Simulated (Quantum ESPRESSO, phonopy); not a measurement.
# CdS: free energy at 0 K against volume, fitted and tested on a withheld row

System: CdS, 1 Cd and 1 S in the cell, space group F-43m. From the study “CdS (F-43m): phonons against volume”.

Method: DFT PBE+D3(BJ), scalar-relativistic, plane waves, GBRV ultrasoft pseudopotentials (Quantum ESPRESSO 7.5). Settings shared by all rows: cutoff 40 Ry. The q-mesh is coarse, and the expansion can converge slowly with it. The printed pressures lie 0.19 GPa below −dE/dV of the same runs on average, in a series that spans 4.6 GPa: energy and stress disagree, as they do when the basis is incomplete, so the pressures are not converged.

Computed values, one withheld:

| volume (Å³/atom) | free energy at 0 K (meV/atom) |
| --- | --- |
| 24.345 | ? |
| 24.722 | 2.48 |
| 25.098 | 0.30 |
| 25.474 | 0.17 |
| 25.851 | 2.04 |
| 26.353 | 7.31 |

**Question.** Fit the rows given and predict the free energy at 0 K at volume = 24.345 Å³/atom.

**Law.** Energy against volume follows the Birch–Murnaghan form, which is a polynomial in the Eulerian strain: second order (which fixes B′ at 4), a parabola in t = (V/25.474)^(−2/3) − 1. In symbols, E = c0 + c1 t + c2 t², with free energy at 0 K in meV/atom.

**Fit.** Least squares on 5 rows gives c0 = 0.18304, c1 = -91.1638 and c2 = 10173.4.

| volume (Å³/atom) | t | computed | fit | computed − fit |
| --- | --- | --- | --- | --- |
| 24.722 | 0.020177 | 2.48 | 2.485 | -0.005 |
| 25.098 | 0.0099627 | 0.30 | 0.285 | 0.015 |
| 25.474 | 0 | 0.17 | 0.183 | -0.013 |
| 25.851 | -0.0097462 | 2.04 | 2.038 | 0.002 |
| 26.353 | -0.022362 | 7.31 | 7.309 | 0.001 |

The slope vanishes at t = 0.00448, so the minimum lies at V = 25.474 × (1 + t)^(−3/2) = 25.3 Å³/atom. There B = V d²E/dV² = (4/9)(1 + t)² (d²E/dt²) / V = 57.8 GPa.

**Prediction.** At volume = 24.345 Å³/atom, t = 0.030683, so the law predicts 6.963 meV/atom. The computed value is 7.05 meV/atom, 0.087 above the prediction. The row lies beyond the fitted rows, so this is an extrapolation. The miss is 9.2 times the rms residual of the fit, 0.009.

Measured cost of this study's runs, whether or not they are used above (PBE+D3(BJ), CdS, cutoff 40 Ry), on shared hosts:

| program | run | atoms | k-mesh | supercell | hardware | runs | wall time |
| --- | --- | --- | --- | --- | --- | --- | --- |
| Quantum ESPRESSO's pw.x | SCF | 2 | 6×6×6 | – | 8 MPI ranks of Intel Xeon at 2.70GHz | 1 | 3.9 s |
| Quantum ESPRESSO's pw.x | cell relaxation | 2 | 8×8×8 | – | 8 MPI ranks of Intel Xeon at 2.70GHz | 1 | 16 s |
| Quantum ESPRESSO's pw.x | SCF | 2 | 8×8×8 | – | 8 MPI ranks of Intel Xeon at 2.70GHz | 6 | 4.4 to 7.1 s each |
| Quantum ESPRESSO's d3hess.x | Hessian of the dispersion term | 2 | 8×8×8 | – | 1 thread of Intel Xeon at 2.70GHz | 6 | 2.1 to 2.5 s each |
| Quantum ESPRESSO's ph.x | phonons by linear response | 2 | 8×8×8 | – | 8 MPI ranks of Intel Xeon at 2.70GHz | 6 | 43 to 56 s each |
| Quantum ESPRESSO's pw.x | SCF | 16 in the unit cell | 3×3×3 | 2×2×2 | 4 MPI ranks of Intel Xeon at 2.70GHz | 7 | 2.7 to 3.3 min each |

Each time is that of one step. Some steps read the files of earlier runs, which need not all be listed here.

[Hosts, paths, dates, database ids (printed as entryN), source tags and the programs' standing remarks are cut or masked in the printed files.]

[A step with changed settings may run another functional than the one named; its input shows which.]
